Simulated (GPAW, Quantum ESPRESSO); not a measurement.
# Li2O (Fm-3m): the O K absorption edge, part 5 of 6

Do two independent programs agree on the O K edge of Li2O (Fm-3m)? The same cell and functional are run with XSpectra and with GPAW.

Quantum ESPRESSO 7.5 and GPAW 26.7.0; core-hole supercells, plane-wave PAW PBE.

So far. Step 12 (Ground state of the crystal (GPAW)): The mesh shows a gap of 5.06 eV, so the hole is first treated in a charged cell, without the excited electron. Step 13 (Spectrum without a core hole, O atom 1 (GPAW)): Main maxima below 24 eV (height): 2.5 eV (1.83), 8.6 eV (3.96), 13.4 eV (0.55) and 21.8 eV (1.34). 

### Step 15. Spectrum with FCH, O atom 1 (GPAW)

Level of this step: X-ray absorption from dipole matrix elements to empty bands, plane-wave PAW PBE (GPAW).

The holes are 5.6 Å apart. The excited electron is left out and a uniform background balances the charge. After the field has converged, empty bands are computed with the density fixed and the dipole matrix elements are summed.

The input, xas.py:

```python
import numpy as np
from ase import Atoms
from ase.parallel import parprint, paropen
from gpaw import GPAW, PW, FermiDirac, Mixer, MixerDif, setup_paths
from gpaw.test import gen
setup_paths.insert(0, '.')
gen('O', name='fch1s', xcname='PBE', corehole=(1, 0, 1), write_xml=True)
from gpaw.mpi import world
world.barrier()

atoms = Atoms('O6Li12',
    cell=[[-2.305, -2.305, -4.61],
     [-2.305, -2.305, 4.61],
     [-2.305, 4.61, 2.305]],
    scaled_positions=[[0, 0, 0],
     [0.66666667, 0, 0.33333333],
     [0.5, 0.5, 0],
     [0.33333333, 0, 0.66666667],
     [0.16666667, 0.5, 0.33333333],
     [0.83333333, 0.5, 0.66666667],
     [0.875, 0.625, 0],
     [0.54166667, 0.625, 0.33333333],
     [0.375, 0.125, 0],
     [0.20833333, 0.625, 0.66666667],
     [0.04166667, 0.125, 0.33333333],
     [0.70833333, 0.125, 0.66666667],
     [0.625, 0.875, 0],
     [0.29166667, 0.875, 0.33333333],
     [0.125, 0.375, 0],
     [0.95833333, 0.875, 0.66666667],
     [0.79166667, 0.375, 0.33333333],
     [0.45833333, 0.375, 0.66666667]],
    pbc=True)
atoms.calc = calc = GPAW(legacy_gpaw=True, mode=PW(500, force_complex_dtype=True), xc='PBE', setups={0: 'fch1s'},
    kpts={'size': (4, 4, 4), 'gamma': True}, occupations=FermiDirac(0.02),
    charge=0, mixer=Mixer(0.1, 5, 50), maxiter=150,
    convergence={'density': 0.0001, 'eigenstates': 1e-6}, txt='scf.txt')
energy = atoms.get_potential_energy() + calc.get_reference_energy()
ef = calc.get_fermi_level()
out = dict(energy=energy, fermi=ef, forces=atoms.get_forces().tolist())
parprint(f'all-electron energy {energy:.4f} eV, Fermi level {ef:.4f} eV')
ev = np.array([[calc.get_eigenvalues(k, s) for k in range(len(calc.get_ibz_k_points()))] for s in range(calc.get_number_of_spins())])
out['homo'], out['lumo'], out['counts'] = ev[ev < ef].max(), ev[ev > ef].min(), sorted(set((ev < ef).sum((0, 2)).tolist()))
out['filled'] = (ev[:, 0] < ef).sum(1).tolist()

from ase.units import Ha
from gpaw.xas import dipole_matrix_elements
nb = int(calc.get_number_of_electrons() / 2) + 90
top, nb = nb, nb + 8 + nb // 12
nscf = calc.fixed_density(kpts={'size': (5, 4, 5), 'gamma': True}, nbands=nb,
    convergence={'bands': top, 'eigenstates': 5e-3}, maxiter=60, txt='nscf.txt')
cell = atoms.cell.array
ops = [cell.T @ U.T @ np.linalg.inv(cell.T) for U in nscf.wfs.kd.symmetry.op_scc]
filled = [24]  # bands filled in the ground state, by spin
E = np.arange(-6, 34, 0.1)
fwhm = np.interp(E, [4, 25], [0.9, 3.5])
Y, X, zero, highest = 0, 0, 1e9, 1e9
for spin in range(nscf.get_number_of_spins()):
    wfs = nscf.wfs
    mine = wfs.bd.get_slice()  # this rank's bands
    A = dipole_matrix_elements(wfs.setups[0])
    eps = np.zeros((wfs.kd.nibzkpts, nb))
    d = np.zeros((3, A.shape[1], wfs.kd.nibzkpts, nb), complex)
    for kpt in wfs.kpt_u:
        if kpt.s == spin and 0 in kpt.P_ani:
            eps[kpt.k, mine] = kpt.eps_n * Ha
            d[:, :, kpt.k, mine] = (kpt.weight * wfs.nspins / 2) ** 0.5 * np.inner(A, kpt.P_ani[0])
    world.sum(eps)
    world.sum(d)
    T = np.einsum('amkn,bmkn->abkn', d, d.conj()).real
    T = sum(np.einsum('ai,ijkn,bj->abkn', R, T, R) for R in ops) / len(ops)
    empty = np.ones_like(eps, bool) & (np.arange(nb) >= filled[spin])
    zero, highest = min(zero, eps[empty].min()), min(highest, eps[:, top - 1].min())
    lines = [(eps, T, empty)] if spin == 0 else lines + [(eps, T, empty)]
for eps, T, empty in lines:
    f = np.einsum('aakn->akn', T).reshape(3, -1)
    x = eps.ravel() - zero
    w = np.interp(x, E, fwhm) / 2.35482
    g = np.exp(-0.5 * ((E[:, None] - x) / w) ** 2) / (w * (2 * np.pi) ** 0.5)
    Y = Y + (f * empty.ravel()) @ g.T
    X = X + (f * ~empty.ravel()) @ g.T
out.update(E=E.round(2).tolist(), xas=Y.tolist(), xes=X.tolist(), zero=zero, valid=highest - zero, nk=len(eps), nb=nb)
for i in range(0, len(E), 10):
    parprint(f'{E[i]:7.2f}', *(f'{v:10.3e}' for v in Y[:, i]))
import json
with paropen('out.json', 'w') as f:
    json.dump(out, f)
```

Command:

```console
> OMP_NUM_THREADS=1 mpirun -n 4 gpaw python xas.py
```

Numbers of over 12 decimals in the logs are rounded to 6 here.

What it wrote:

```text
Input parameters:
  convergence: {density: 0.0001,
                eigenstates: 1e-06}
  kpts: {gamma: True,
         size: (4, 4, 4)}
  maxiter: 150
  mixer: {backend: pulay,
          beta: 0.1,
          method: separate,
          nmaxold: 5,
          weight: 50}
  mode: {ecut: 500.0,
         force_complex_dtype: True,
         name: pw}
  occupations: {fixmagmom: False,
                name: fermi-dirac,
                width: 0.02}
  setups: {0: fch1s}
  xc: PBE

Initialize ...

[... PAW data sets ...]

Reference energy: -14123.768717  # eV

Spin-paired calculation

[... convergence settings ...]
Symmetries present (total): 4
  [... symmetry matrices ...]

64 k-points: 4 x 4 x 4 Monkhorst-Pack grid + [1/8,1/8,1/8]
24 k-points in the irreducible part of the Brillouin zone
       k-points in crystal coordinates                weights
   0:     0.00000000    0.00000000    0.00000000          1/64
   1:     0.00000000    0.00000000    0.25000000          2/64
   2:     0.00000000    0.00000000    0.50000000          1/64
   3:     0.00000000    0.25000000    0.00000000          2/64
   4:     0.00000000    0.25000000    0.25000000          4/64
   5:     0.00000000    0.25000000    0.50000000          2/64
   6:     0.00000000    0.50000000    0.00000000          1/64
   7:     0.00000000    0.50000000    0.25000000          2/64
   8:     0.00000000    0.50000000    0.50000000          1/64
   9:     0.25000000   -0.25000000    0.00000000          4/64
          ...
  23:     0.50000000    0.50000000    0.50000000          2/64

Wave functions: Plane wave expansion
  Cutoff energy: 500.000 eV
  Number of coefficients (min, max): 3710, 3747
  Pulay-stress correction: 0.000000 eV/Ang^3 (de/decut=0.000000)
  Using FFTW library
  Wavefunction extrapolation:
    Improved wavefunction reuse through dual PAW basis

Occupation numbers: Fermi-Dirac:
  width: 0.0200  # eV

Eigensolver
   Davidson(niter=2)

Densities:
  Coarse grid: 30*30*30 grid
  Fine grid: 60*60*60 grid
  Total Charge: 1.000000

Density mixing:
  Method: separate
  Backend: pulay
  Linear mixing parameter: 0.1
  old densities: 5
  Width of damping distribution: 1.1
  Damping of long wavelength oscillations: 50

[... Hamiltonian set-up ...]
Number of atoms: 18
Number of atomic orbitals: 72
Number of bands in calculation: 33
Number of valence electrons: 48
Bands to converge: occupied

... initialized

Initializing position-dependent things.

Density initialized from atomic densities
Creating initial wave functions:
  33 bands from LCAO basis set

                Li

              Li
                LiO  Li
                   O
         Li O Li    Li O
             Li Li
              LiO   Li
                  O
             Li

Atomic positions and initial magnetic moments

Positions:
   0 O      0.000000    0.000000    0.000000    ( 0.0000,  0.0000,  0.0000)
   1 O     -2.305000   -0.000000   -2.305000    ( 0.0000,  0.0000,  0.0000)
   2 O     -2.305000   -2.305000    0.000000    ( 0.0000,  0.0000,  0.0000)
   3 O     -2.305000    2.305000    0.000000    ( 0.0000,  0.0000,  0.0000)
   4 O     -2.305000   -0.000000    2.305000    ( 0.0000,  0.0000,  0.0000)
   5 O     -4.610000    0.000000    0.000000    ( 0.0000,  0.0000,  0.0000)
   6 Li    -3.457500   -3.457500   -1.152500    ( 0.0000,  0.0000,  0.0000)
[...]
15 Li    -5.762500   -1.152500    1.152500    ( 0.0000,  0.0000,  0.0000)
  16 Li    -3.457500   -1.152500   -1.152500    ( 0.0000,  0.0000,  0.0000)
  17 Li    -3.457500    1.152500    1.152500    ( 0.0000,  0.0000,  0.0000)

Unit cell:
           periodic     x           y           z      points  spacing
  1. axis:    yes   -2.305000   -2.305000   -4.610000    30     0.1558
  2. axis:    yes   -2.305000   -2.305000    4.610000    30     0.1774
  3. axis:    yes   -2.305000    4.610000    2.305000    30     0.1630

  Lengths:   5.646074   5.646074   5.646074
  Angles:   80.405932 120.000000 109.471221

Effective grid spacing dv^(1/3) = 0.1759

iter:   1  -110.935203
iter:   2  -108.331348   -1.45  -0.83
iter:   3  -105.025609   -1.16  -0.90
iter:   4  -104.802944   -2.38  -1.11
iter:   5  -104.884235   -2.18  -1.31
iter:   6  -104.864163   -2.29  -2.03
iter:   7  -104.862825c  -4.01  -1.97
iter:   8  -104.834367   -3.36  -2.00
iter:   9  -104.830093   -3.24  -2.28
iter:  10  -104.828418c  -4.43  -2.68
iter:  11  -104.828431c  -5.18  -3.22
iter:  12  -104.828454c  -6.08c -3.36
iter:  13  -104.828457c  -5.87  -3.50
iter:  14  -104.828502c  -5.60  -3.54
iter:  15  -104.828462c  -5.71  -3.44
iter:  16  -104.828462c  -6.89c -4.17c

Converged after 16 iterations.

Dipole moment: (0.000000, -0.000000, 0.000000) |e|*Ang

Energy contributions relative to reference atoms: (reference = -14123.768717)

Kinetic:        +88.703196
Potential:      -94.577607
External:        +0.000000
XC:             -99.155726
Entropy (-ST):   -0.000000
Local:           +0.201675
SIC:             +0.000000
--------------------------
Free energy:   -104.828462
Extrapolated:  -104.828462

Showing only first 2 kpts
 Kpt  Band  Eigenvalues  Occupancy
  0    22      1.75439    2.00000
  0    23      1.76019    2.00000
  0    24      6.52445    0.00000
  0    25      8.51701    0.00000

  1    22      1.49774    2.00000
  1    23      1.66350    2.00000
  1    24      6.92092    0.00000
[...]
Fermi level: 2.96158

Gap: 4.678 eV
Transition (v -> c):
  (s=0, k=0, n=23, [0.00, 0.00, 0.00]) -> (s=0, k=2, n=24, [0.00, 0.00, 0.50])
Direct/indirect transitions are different
Direct gap: 4.764 eV
Transition at: (s=0, k=0, n=23, [0.00, 0.00, 0.00])

Forces in eV/Ang:
  0 O     0.00000   -0.00000    0.00000
  1 O    -0.00878    0.00878    0.00000
  2 O     0.00000    0.00000    0.00000
  3 O     0.00878   -0.00878    0.00000
  4 O     0.34995   -0.34995    0.00000
  5 O    -0.34995    0.34995    0.00000
  6 Li    0.61613    0.61613   -0.58474
[...]
15 Li    0.60610   -0.47699   -0.61580
 16 Li   -0.07844   -0.05126    0.07836
 17 Li   -0.05126   -0.07844    0.07836
Scalar-relativistic atomic PBE calculation for O (Oxygen, Z=8)
Core hole in 1s state (1s occupation: 1.0)
300 radial gridpoints.
|------------------------------------------------|
|------------------------------------------------|
[... the atom generator's iteration count ...]

Energy contributions:
-------------------------
Kinetic:      +54.482386
XC:            -6.221029
Potential:   -102.872811
-------------------------
Total:        -54.611454

state      eigenvalue         ekin         rmax
-----------------------------------------------
1s^1.0 :   -21.894578    30.998381        0.126
2s^2.0 :    -1.608483     4.112072        0.796
2p^4.0 :    -1.062351     3.814965        0.685
-----------------------------------------------
(units: Bohr and Hartree)

Generating PAW setup
Kinetic energy of the core from tauc = 31.023928
Cutoffs:
rc(s)=1.300
rc(p)=1.130
rc(d)=1.170
rc(vbar)=1.300
rc(comp)=1.260
rc(nct)=1.300

Kinetic energy of the core states: 30.998381
Charge: 1.0
Core electrons: 1.0
Valence electrons: 6.0
Pseudo-core charge: 0.000187
Shape function alpha=6.299
Pseudo-electron charge 5.288669
state    eigenvalue         norm
--------------------------------
2s(2) :    -1.608483     1.066038
*s    :    -0.608483
2p(4) :    -1.062351     0.789101
*p    :    -0.062351
*d    :     0.000000
--------------------------------

Diagonalizing with gridspacing h=0.050

state   all-electron     PAW
-------------------------------
2s:      -1.608483    -1.609927
2p:      -1.062351    -1.068630
*d:                   -0.061610
*f:                   -0.013338
-------------------------------
all-electron energy -14228.5972 eV, Fermi level 2.9616 eV
[...]
31.00  3.869e-05  3.869e-05  3.891e-05
  32.00  3.823e-05  3.823e-05  3.846e-05
  33.00  3.710e-05  3.710e-05  3.750e-05
```

The O K spectrum, O atom 1, full core hole (charged cell) (energy from the lowest empty level; intensity scaled to a mean of 1 over the first 20 eV):

```
E (eV)  intensity
  -2.0       0.00
  -1.5       0.00
  -1.0       0.00
  -0.5       0.01
   0.0       0.07
   0.5       0.31
   1.0       0.86
   1.5       1.84
   2.0       2.37
   2.5       1.99
   3.0       1.35
   3.5       0.56
   4.0       0.15
   4.5       0.15
   5.0       0.53
   5.5       1.25
   6.0       2.07
   6.5       2.88
   7.0       3.49
   7.5       3.22
   8.0       2.33
   8.5       1.51
   9.0       0.98
   9.5       0.62
  10.0       0.34
  10.5       0.19
  11.0       0.16
  11.5       0.21
  12.0       0.29
  12.5       0.38
  13.0       0.44
  13.5       0.45
  14.0       0.42
  14.5       0.38
  15.0       0.36
  15.5       0.41
  16.0       0.53
  16.5       0.70
  17.0       0.85
  17.5       0.94
  18.0       0.96
  18.5       0.93
  19.0       0.93
  19.5       0.99
  20.0       1.10
  20.5       1.21
  21.0       1.26
  21.5       1.20
  22.0       1.05
  22.5       0.86
  23.0       0.68
  23.5       0.54
  24.0       0.45
  24.5       0.41
  25.0       0.40
  25.5       0.41
  26.0       0.43
  26.5       0.45
  27.0       0.48
  27.5       0.50
  28.0       0.53
  28.5       0.54
  29.0       0.56
  29.5       0.57
```

Main maxima below 24 eV (height): 2.0 eV (2.37), 7.1 eV (3.51), 13.4 eV (0.45) and 21.0 eV (1.26). 

The hole costs E(hole) − E(ground) = 533.96 eV, and the lowest empty level of the hole cell on the spectrum's mesh lies at 6.52 eV, which puts the zero at 540.48 eV. With the free-atom term of -8.91 eV for this edge, the photon energy is 531.57 eV.

(Part 5 of 6 ends here.)

[Banner, clock and machine lines of the logs are left out without a mark of their own.]

[Logs are printed without paths, hosts, clocks, repeated set-up lines and the standing remarks that a program may print on its own settings, such as how far it seeks lower states.]

[Hosts, paths, dates, database ids (printed as entryN), source tags and the programs' standing remarks are cut or masked in the printed files.]

[Lists of maxima count a maximum above −3 eV only where it reaches 4 % of the highest in the window and stands out from its surroundings by 2 % of it (1.5 % where it reaches 55 %); shoulders and weaker maxima are passed over, and of the rest the first, up to two pre-edge ones and the few strongest are named.]
